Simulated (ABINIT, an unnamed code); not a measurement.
# SnAs (Fm-3m): from the cell to the phonon bands

Aim: the phonon dispersion of SnAs (Fm-3m), checked by a second program.

Method: DFT PBE, scalar-relativistic, plane waves, PseudoDojo norm-conserving pseudopotentials, in ABINIT 10.8.3.

Most raw output is cut from this account.

The database entry behind the starting cell differs from later determinations by our own check (an axis about 0.7 % short against later determinations), so it need not match the best structure at ambient conditions.

## 1. Starting point

The structure is cubic, space group Fm-3m (No. 225). The conventional cell has a = 5.681 Å, b = 5.681 Å, c = 5.681 Å, α = 90.00°, β = 90.00°, γ = 90.00°. Sn has 6 As at 2.84 Å nearest. Nearest to As lie 6 Sn at 2.84 Å. Farther neighbours are not listed.

## 2. A probe with smearing

A first run with smearing and empty bands tells whether the crystal has a gap, which decides between fixed occupations and smearing later on.

probe.abi reads:

```
# ground state
tolvrs 1.0d-08
prtden 1
prtwf 1

# basis, mesh and filling
ecut 38.0
ngkpt 6 6 6
nshiftk 1
shiftk 0.0 0.0 0.0
istwfk *1
occopt 7
tsmear 0.005
nband 22
nstep 100
diemac 9.0
prtebands 0
prtgsr 0

# cell and atoms
acell 3*1.0 Angstrom
rprim 
    0.0 2.8405 2.8405
    2.8405 0.0 2.8405
    2.8405 2.8405 0.0
ntypat 2
znucl 50 33
natom 2
typat 1 2
xred 
    0.0 0.0 0.0
    0.5 0.5 0.5
pp_dirpath "./pseudo"
pseudos "Sn.upf, As.upf"
```

Launch:

```bash
> OMP_NUM_THREADS=1 mpirun -n 16 abinit probe.abi > probe.log
```

This step gave:

```yaml
volume_per_atom: 22.92 Å³
pressure: 3.871 GPa
gap_on_the_k_mesh: 0 eV
```

No gap opens on this mesh, so smearing is kept; the printed pressure holds the stress of the finite basis too.

## 3. Relaxing the cell and atoms

The harmonic expansion needs vanishing forces, and a free crystal bears no stress, so cell and atoms are brought to rest. Stress is more sensitive to the basis than forces are: the last 3 Ha under the cutoff are smoothed with ecutsm, and the cutoff is raised above that of the later runs.

relax.abi reads:

```
# relaxation
ionmov 2
optcell 2
dilatmx 1.08
ntime 40
tolmxf 1.0d-05
tolvrs 1.0d-14
prtwf 0
prtden 0
chksymtnons 0

# basis, mesh and filling
ecut 47.0
ecutsm 3.0
ngkpt 8 8 8
nshiftk 1
shiftk 0.0 0.0 0.0
istwfk *1
occopt 7
tsmear 0.01
nband 22
nstep 100
diemac 1000000.0
prtebands 0
prtgsr 0

# cell and atoms
acell 3*1.0 Angstrom
rprim 
    0.0 2.8405 2.8405
    2.8405 0.0 2.8405
    2.8405 2.8405 0.0
ntypat 2
znucl 50 33
natom 2
typat 1 2
xred 
    0.0 0.0 0.0
    0.5 0.5 0.5
pp_dirpath "./pseudo"
pseudos "Sn.upf, As.upf"
```

Launch:

```bash
> OMP_NUM_THREADS=1 mpirun -n 16 abinit relax.abi > relax.log
```

Step by step:

```
step  energy less that of the first step (eV)  largest force (eV/Å)  volume (Å³)
   1                                   0.0000                0.0000        45.84
   2                                  -0.0196                0.0000        46.55
   3                                  -0.0478                0.0000        48.85
   4                                  -0.0481                0.0000        49.07
   5                                  -0.0481                0.0000        49.09
```

```
conventional cell, symmetrised  before  after  change
                         a (Å)   5.681  5.812  +2.3 %
                         b (Å)   5.681  5.812  +2.3 %
                         c (Å)   5.681  5.812  +2.3 %
              volume (Å³/atom)   22.92  24.55  +7.1 %
```

Final coordinates:

```
Sn As
1.0
     0.00000    2.90618    2.90618
     2.90618    0.00000    2.90618
     2.90618    2.90618    0.00000
Sn As
1 1
Direct
  0.00000 0.00000 0.00000
  0.50000 0.50000 0.50000
```

Numbers from this step:

```yaml
volume_per_atom: 24.55 Å³
pressure: 1.73e-4 GPa
```

The volume changes by +7.1 % in this run and stands +7.1 % from the first cell.

## 4. Ground state

The response is built on these wavefunctions, so the potential is converged far more tightly than an energy would need. Smearing stays on, as the first look found no gap above 0.3 eV.

gs.abi reads:

```
# ground state
tolvrs 1.0d-16
prtden 1
prtwf 1

# basis, mesh and filling
ecut 38.0
ngkpt 8 8 8
nshiftk 1
shiftk 0.0 0.0 0.0
istwfk *1
occopt 7
tsmear 0.01
nband 22
nstep 100
diemac 1000000.0
prtebands 0
prtgsr 0

# cell and atoms
acell 3*1.0 Angstrom
rprim 
    0.0 2.906180371 2.906180371
    2.906180371 0.0 2.906180371
    2.906180371 2.906180371 0.0
ntypat 2
znucl 50 33
natom 2
typat 1 2
xred 
    0.0 0.0 0.0
    0.5 0.5 0.5
pp_dirpath "./pseudo"
pseudos "Sn.upf, As.upf"
```

Launch:

```bash
> OMP_NUM_THREADS=1 mpirun -n 16 abinit gs.abi > gs.log
```

Numbers from this step:

```yaml
pressure: -0.7698 GPa
```

The cell stands at -0.77 GPa: the relaxation ran with a smoothed and higher cutoff, and the difference is a stress of the finite basis.

## 5. Zone-centre response

At q = 0 one unit cell holds all displacements. The response is solved for single atoms along the cell's directions, and symmetry skips those that follow from others. The crystal is treated as a metal, which screens a static field, so no field response is asked.

dfpt_gamma.abi reads:

```

# common to the responses
getwfk_filepath "gso_WFK"
kptopt 2
nqpt 1
qpt 0.0 0.0 0.0
asr 0
chneut 0

# displacements
rfphon 1
rfatpol 1 2
rfdir 1 1 1
tolvrs 1.0d-10
prtwf 0
prtpot 1

# basis, mesh and filling
ecut 38.0
ngkpt 8 8 8
nshiftk 1
shiftk 0.0 0.0 0.0
istwfk *1
occopt 7
tsmear 0.01
nband 22
nstep 100
diemac 1000000.0
prtebands 0
prtgsr 0

# cell and atoms
acell 3*1.0 Angstrom
rprim 
    0.0 2.906180371 2.906180371
    2.906180371 0.0 2.906180371
    2.906180371 2.906180371 0.0
ntypat 2
znucl 50 33
natom 2
typat 1 2
xred 
    0.0 0.0 0.0
    0.5 0.5 0.5
pp_dirpath "./pseudo"
pseudos "Sn.upf, As.upf"
```

Launch:

```bash
> OMP_NUM_THREADS=1 mpirun -n 16 abinit dfpt_gamma.abi > dfpt_gamma.log
```

This step gave:

| Item | Value |
| --- | --- |
| largest acoustic frequency at the zone centre before the sum rule | 5.05 cm⁻¹ |
| highest optical zone-centre mode (no LO-TO term) | 74.66 cm⁻¹ |
| lowest optical zone-centre mode | 74.66 cm⁻¹ |

The acoustic modes at Γ come out as far as 5.0 cm⁻¹ from zero, where they should vanish, a small numerical error.

## 6. Phonons on a q mesh

Linear response treats each wavevector of the 2×2×2 mesh in the unit cell; the first-order potentials are kept for the electron-phonon matrix elements.

dfpt_q.abi reads:

```
ndtset 2

# wavevectors
qpt1 0.5 0.0 0.0
qpt2 0.5 0.5 0.0

# displacements
getwfk_filepath "gso_WFK"
getwfq_filepath "gso_WFK"
kptopt 3
nqpt 1
rfphon 1
rfatpol 1 2
rfdir 1 1 1
tolvrs 1.0d-10
prtwf 0
prtpot 1

# basis, mesh and filling
ecut 38.0
ngkpt 8 8 8
nshiftk 1
shiftk 0.0 0.0 0.0
istwfk *1
occopt 7
tsmear 0.01
nband 22
nstep 100
diemac 1000000.0
prtebands 0
prtgsr 0

# cell and atoms
acell 3*1.0 Angstrom
rprim 
    0.0 2.906180371 2.906180371
    2.906180371 0.0 2.906180371
    2.906180371 2.906180371 0.0
ntypat 2
znucl 50 33
natom 2
typat 1 2
xred 
    0.0 0.0 0.0
    0.5 0.5 0.5
pp_dirpath "./pseudo"
pseudos "Sn.upf, As.upf"
```

Launch:

```bash
> OMP_NUM_THREADS=1 mpirun -n 16 abinit dfpt_q.abi > dfpt_q.log
```

This step gave:

```
lowest mode on the q mesh (acoustic ones at the zone centre apart) : 39.76 cm⁻¹
```

Frequencies (cm⁻¹) before the sum rule at the irreducible wavevectors but Γ, which is solved apart; negative means imaginary. Frequencies by wavevector:

```csv
q (fractions),star,mode 1,mode 2,mode 3,mode 4,mode 5,mode 6
0.5 0 0,4,98.45,98.45,120.2,120.2,131.4,141.2
0.5 0.5 0,3,39.76,39.76,56.94,96.4,96.4,137.4
```

## 7. Interpolated phonon bands

anaddb transforms the dynamical matrices to force constants and back along the path; points of the mesh come back as solved, but for the sum rule and, in polar crystals, the LO-TO term at Γ; the rest is interpolation.

anaddb.abi reads:

```
ddb_filepath "all_DDB"
output_file "anaddb.abo"
outdata_prefix "anaddb"
ifcflag 1
ngqpt 2 2 2
nqshft 1
q1shft 0.0 0.0 0.0
asr 1
chneut 0
dipdip 0
dipquad 0
quadquad 0
enunit 0
eivec 0
nph1l 62
qph1l 
    0.0 0.0 0.0 1.0
    0.05 0.0 0.05 1.0
    0.1 0.0 0.1 1.0
    0.15 0.0 0.15 1.0
    0.2 0.0 0.2 1.0
    0.25 0.0 0.25 1.0
    0.3 0.0 0.3 1.0
    0.35 0.0 0.35 1.0
    0.4 0.0 0.4 1.0
    0.45 0.0 0.45 1.0
    0.5 0.0 0.5 1.0
    0.5125 0.025 0.5125 1.0
    0.525 0.05 0.525 1.0
    0.5375 0.075 0.5375 1.0
    0.55 0.1 0.55 1.0
    0.5625 0.125 0.5625 1.0
    0.575 0.15 0.575 1.0
    0.5875 0.175 0.5875 1.0
    0.6 0.2 0.6 1.0
    0.6125 0.225 0.6125 1.0
    0.625 0.25 0.625 1.0
    0.375 0.375 0.75 1.0
    0.3375 0.3375 0.675 1.0
    0.3 0.3 0.6 1.0
    0.2625 0.2625 0.525 1.0
    0.225 0.225 0.45 1.0
    0.1875 0.1875 0.375 1.0
    0.15 0.15 0.3 1.0
    0.1125 0.1125 0.225 1.0
    0.075 0.075 0.15 1.0
    0.0375 0.0375 0.075 1.0
    0.0 0.0 0.0 1.0
    0.05 0.05 0.05 1.0
    0.1 0.1 0.1 1.0
    0.15 0.15 0.15 1.0
    0.2 0.2 0.2 1.0
    0.25 0.25 0.25 1.0
    0.3 0.3 0.3 1.0
    0.35 0.35 0.35 1.0
    0.4 0.4 0.4 1.0
    0.45 0.45 0.45 1.0
    0.5 0.5 0.5 1.0
    0.5 0.475 0.525 1.0
    0.5 0.45 0.55 1.0
    0.5 0.425 0.575 1.0
    0.5 0.4 0.6 1.0
    0.5 0.375 0.625 1.0
    0.5 0.35 0.65 1.0
    0.5 0.325 0.675 1.0
    0.5 0.3 0.7 1.0
    0.5 0.275 0.725 1.0
    0.5 0.25 0.75 1.0
    0.5 0.225 0.725 1.0
    0.5 0.2 0.7 1.0
    0.5 0.175 0.675 1.0
    0.5 0.15 0.65 1.0
    0.5 0.125 0.625 1.0
    0.5 0.1 0.6 1.0
    0.5 0.075 0.575 1.0
    0.5 0.05 0.55 1.0
    0.5 0.025 0.525 1.0
    0.5 0.0 0.5 1.0
```

mrgddb.in reads:

```
all_DDB
merged
3
dfpt_gammao_DDB
dfpt_qo_DS1_DDB
dfpt_qo_DS2_DDB
```

Launch:

```bash
> mrgddb < mrgddb.in > mrgddb.log
> OMP_NUM_THREADS=1 anaddb anaddb.abi > anaddb.log
```

Read from the output:

| Quantity | Value |
| --- | --- |
| lowest frequency on the path | 0 cm⁻¹ |

Anaddb. Phonon branches along the path, in cm⁻¹:

```
    point  branch 1  branch 2  branch 3  branch 4  branch 5  branch 6
        Γ         0         0         0        75        75        75
  halfway        61        61        82       100       100       112
        X        39        39        57        96        96       137
  halfway        47        56        63       100       102       137
        U        63        75        83       107       113       136
jump to K        63        75        83       107       113       136
  halfway        76        77       102       107       110       112
        Γ         0         0         0        75        75        75
  halfway        72        72        95        98        98       111
        L        98        98       120       120       131       141
  halfway        82        86       110       112       129       131
        W        73        73        80        99       128       128
  halfway        57        61        67        99       109       137
        X        39        39        57        96        96       137
```

All branches are real along the path.

## 8. Sums over the zone

Sums over the zone need many more wavevectors than were solved, so the interpolation is sampled on a dense mesh.

anaddb.abi reads:

```
ddb_filepath "all_DDB"
output_file "anaddb.abo"
outdata_prefix "anaddb"
ifcflag 1
ngqpt 2 2 2
nqshft 1
q1shft 0.0 0.0 0.0
asr 1
chneut 0
dipdip 0
dipquad 0
quadquad 0
prtdos 2
ng2qpt 13 13 13
dosdeltae 4.5563e-06
ntemper 11
temperinc 100.0
tempermin 0.0
```

Launch:

```bash
> OMP_NUM_THREADS=1 anaddb anaddb.abi > anaddb.log
```

Numbers from this step:

```
share of modes beyond 3i cm⁻¹ on the dense interpolated mesh : 0
zero-point energy per atom                                   : 18.26 meV
heat capacity at 300 K                                       : 24.46 J/(mol atoms K)
vibrational entropy at 300 K                                 : 44.73 J/(mol atoms K)
```

The phonon density of states has structure finer than the step of the table below, so its rows give means over 5 cm⁻¹, whole bins alone (the curve runs from -30 to 171 cm⁻¹). Peaks (cm⁻¹: height): 79.0: 0.0909, 111.0: 0.117, 126.0: 0.0812, 133.0: 0.0968.

Tetrahedra. Table of phonon density of states by wavenumber; means over each step:

```csv
wavenumber (cm⁻¹),phonon density of states (1/cm⁻¹/cell)
0,0
5,1.3e-5
10,5.0e-5
15,1.1e-4
20,2.0e-4
25,7.2e-4
30,0.00102
35,0.00163
40,0.00249
45,0.00566
50,0.0114
55,0.0168
60,0.0297
65,0.0472
70,0.0663
75,0.0829
80,0.0883
85,0.0822
90,0.0613
95,0.0495
100,0.0770
105,0.107
110,0.111
115,0.0836
120,0.0578
125,0.0742
130,0.0745
135,0.0675
140,0.00319
145,0
```

Harmonic thermodynamic functions per atom, summed over the density of states scaled to three modes an atom; melting is ignored. Thermodynamic functions:

| T (K) | F_vib (meV/atom) | S (J/mol-atom/K) | C_V (J/mol-atom/K) |
| --- | --- | --- | --- |
| 0 | 18.26 | 0 | 0 |
| 50 | 17.24 | 6.852 | 13.47 |
| 100 | 10.37 | 19.15 | 21.06 |
| 200 | -18.42 | 34.91 | 23.88 |
| 300 | -60.02 | 44.73 | 24.46 |
| 400 | -110.2 | 51.8 | 24.67 |
| 500 | -166.9 | 57.32 | 24.77 |
| 600 | -228.7 | 61.84 | 24.82 |
| 700 | -294.8 | 65.67 | 24.85 |
| 800 | -364.6 | 68.99 | 24.88 |
| 900 | -437.7 | 71.92 | 24.89 |
| 1000 | -513.6 | 74.54 | 24.9 |

At 300 K the heat capacity has reached 98 % of the Dulong-Petit value.

## 9. Cross-check with the unnamed code

The same cell goes through another code at the same cutoff. The files are of one family, but the unnamed code's library holds files of its own making for some heavy elements, so those for Sn may differ.

This step: DFT PBE, scalar-relativistic, plane waves, norm-conserving pseudopotentials of its library (PseudoDojo's, some remade) (unnamed code).

input.yaml reads:

```yaml
crystal:
  lattice:
    - [0.0, 2.9061803708, 2.9061803708]
    - [2.9061803708, 0.0, 2.9061803708]
    - [2.9061803708, 2.9061803708, 0.0]
  atoms:
    - { symbol: Sn, position: [0.0, 0.0, 0.0] }
    - { symbol: As, position: [0.5, 0.5, 0.5] }
kpoints:
  mp_grid: { grid: [8, 8, 8] }
hamiltonian:
  xc: pbe
  pseudopotentials: { kind: nc, accuracy: standard }
scf:
  occupations: { method: gaussian, width: 0.27211 }
output:
  eigenvalues: true
basis:
  ecutwfc: 1034.033
phonons:
  method: dfpt
  qmesh: [2, 2, 2]
  temperatures: { t_max: 1000, t_step: 50 }
  qpath:
    path:
      - [[0.0, 0.0, 0.0], [0.5, 0.0, 0.5], [0.625, 0.25, 0.625]]
      - [[0.375, 0.375, 0.75], [0.0, 0.0, 0.0], [0.5, 0.5, 0.5], [0.5, 0.25, 0.75], [0.5, 0.0, 0.5]]
    npoints: 10
  electrical_resistivity: { temperatures: [77, 300], mesh: [16, 16, 16] }
```

Launch:

```bash
> dft run input.yaml --threads 16 --pin off --max-ram 32768MiB --backend cpu --events-out ev --progress --plain --runs-dir out
```

The job ended after 56 s (16 threads; peak memory 1.7 GiB; 13 min of CPU time).

This step gave:

```yaml
sum_rule_residual_before_enforcement: 4.44e-5 eV/Å²
mean_frequency: 97.9 cm⁻¹
debye_temperature_second_moment: 187 K
logarithmic_mean_frequency: 94.9 cm⁻¹
highest_optical_zone_centre_mode_no_lo_to_term: 73.62 cm⁻¹
lowest_optical_zone_centre_mode: 73.62 cm⁻¹
lowest_mode_on_the_q_mesh_acoustic_ones_at_the_zone_centre_apart: 39.48 cm⁻¹
zero_point_energy_per_atom: 18.2 meV
vibrational_entropy_at_300_k: 44.82 J/(mol atoms K)
```

## 10. Side by side: ABINIT PseudoDojo and the unnamed code, library NC

Worked out from the results:

```
root-mean-square difference             : 0.71 cm⁻¹
largest difference                      : 1.07 cm⁻¹
root-mean-square difference on the path : 0.6 cm⁻¹
largest difference on the path          : 1.1 cm⁻¹
```

The 12 of 15 modes that differ most. Frequencies side by side:

```csv
q (reciprocal lattice),mode,ABINIT PseudoDojo (cm⁻¹),"unnamed code, library NC (cm⁻¹)"
0 0 0,4,74.66,73.62
0 0 0,5,74.66,73.62
0 0 0,6,74.66,73.62
0.5 0 0,1,98.45,98.04
0.5 0 0,2,98.45,98.04
0.5 0 0,5,131.4,131
0.5 0 0,6,141.2,140.8
0.5 0.5 0,1,39.76,39.48
0.5 0.5 0,2,39.76,39.48
0.5 0.5 0,4,96.4,95.33
0.5 0.5 0,5,96.4,95.33
0.5 0.5 0,6,137.4,136.4
```

The interpolated bands of the two lie on top of each other.

At the solved wavevectors the largest difference (acoustic modes at Γ apart) is 0.8 % of the highest mode.

## 11. Summary of results

| Quantity | Value |
| --- | --- |
| space group after relaxation | Fm-3m |
| volume per atom | 24.5 Å³ |
| highest optical zone-centre mode (no LO-TO term) | 74.7 cm⁻¹ |
| q mesh | 2×2×2 |
| lowest mode on the q mesh (acoustic ones at the zone centre apart) | 39.8 cm⁻¹ |
| zero-point energy per atom | 18.3 meV |
| heat capacity at 300 K | 24.5 J/(mol atoms K) |
| vibrational entropy at 300 K | 44.7 J/(mol atoms K) |
| imaginary modes on the q mesh | none |
| largest difference from the unnamed code, library NC | 1.07 cm⁻¹ |

SnAs (Fm-3m) is dynamically stable on the 2×2×2 mesh; its spectrum reaches 141 cm⁻¹. At the PBE level the optical modes of SnAs (Fm-3m) at the zone centre lie at 75 cm⁻¹. The base run prints -0.77 GPa, mostly the error of a finite basis; the relaxation, with a smoothed and higher cutoff, had brought the cell to rest. ABINIT PseudoDojo and the unnamed code, library NC differ by 0.7 cm⁻¹ in the root mean square and by 1.1 cm⁻¹ at most, 0.8 % of the highest mode compared (acoustic modes at Γ left out; ABINIT's values are those before the sum rule); the two use different potentials, and the cell was not relaxed for the second set. These are harmonic frequencies at zero temperature: anharmonic shifts and linewidths and thermal expansion are left out. In a metal the frequencies hang on the k mesh and the smearing, most of all near Kohn anomalies. The runs are without spin polarisation, although the cell has an odd electron count or an open d or f shell, so a magnetic state was not tested. The unnamed code warns that the cutoff lies 10 % under the one recommended for these files; agreement at one cutoff is not convergence. The total energies of the two programs lie far apart, so at least one potential file in the unnamed code's library differs from the published one read by the first program. Electron-phonon sums were run after this but are left out, since no second program bore their λ out within 30 %; a λ that a log prints is not taken as a result. The q mesh stands for a supercell only 8.2 Å across, so branches between the solved wavevectors are rough.

[Host names and launcher messages were left out of these logs when they were recorded.]

[Logs are printed without paths, hosts, clocks, repeated set-up lines and the standing remarks that a program may print on its own settings, such as how far it seeks lower states.]

[Hosts, paths, dates, database ids (printed as entryN), source tags and the programs' standing remarks are cut or masked in the printed files.]
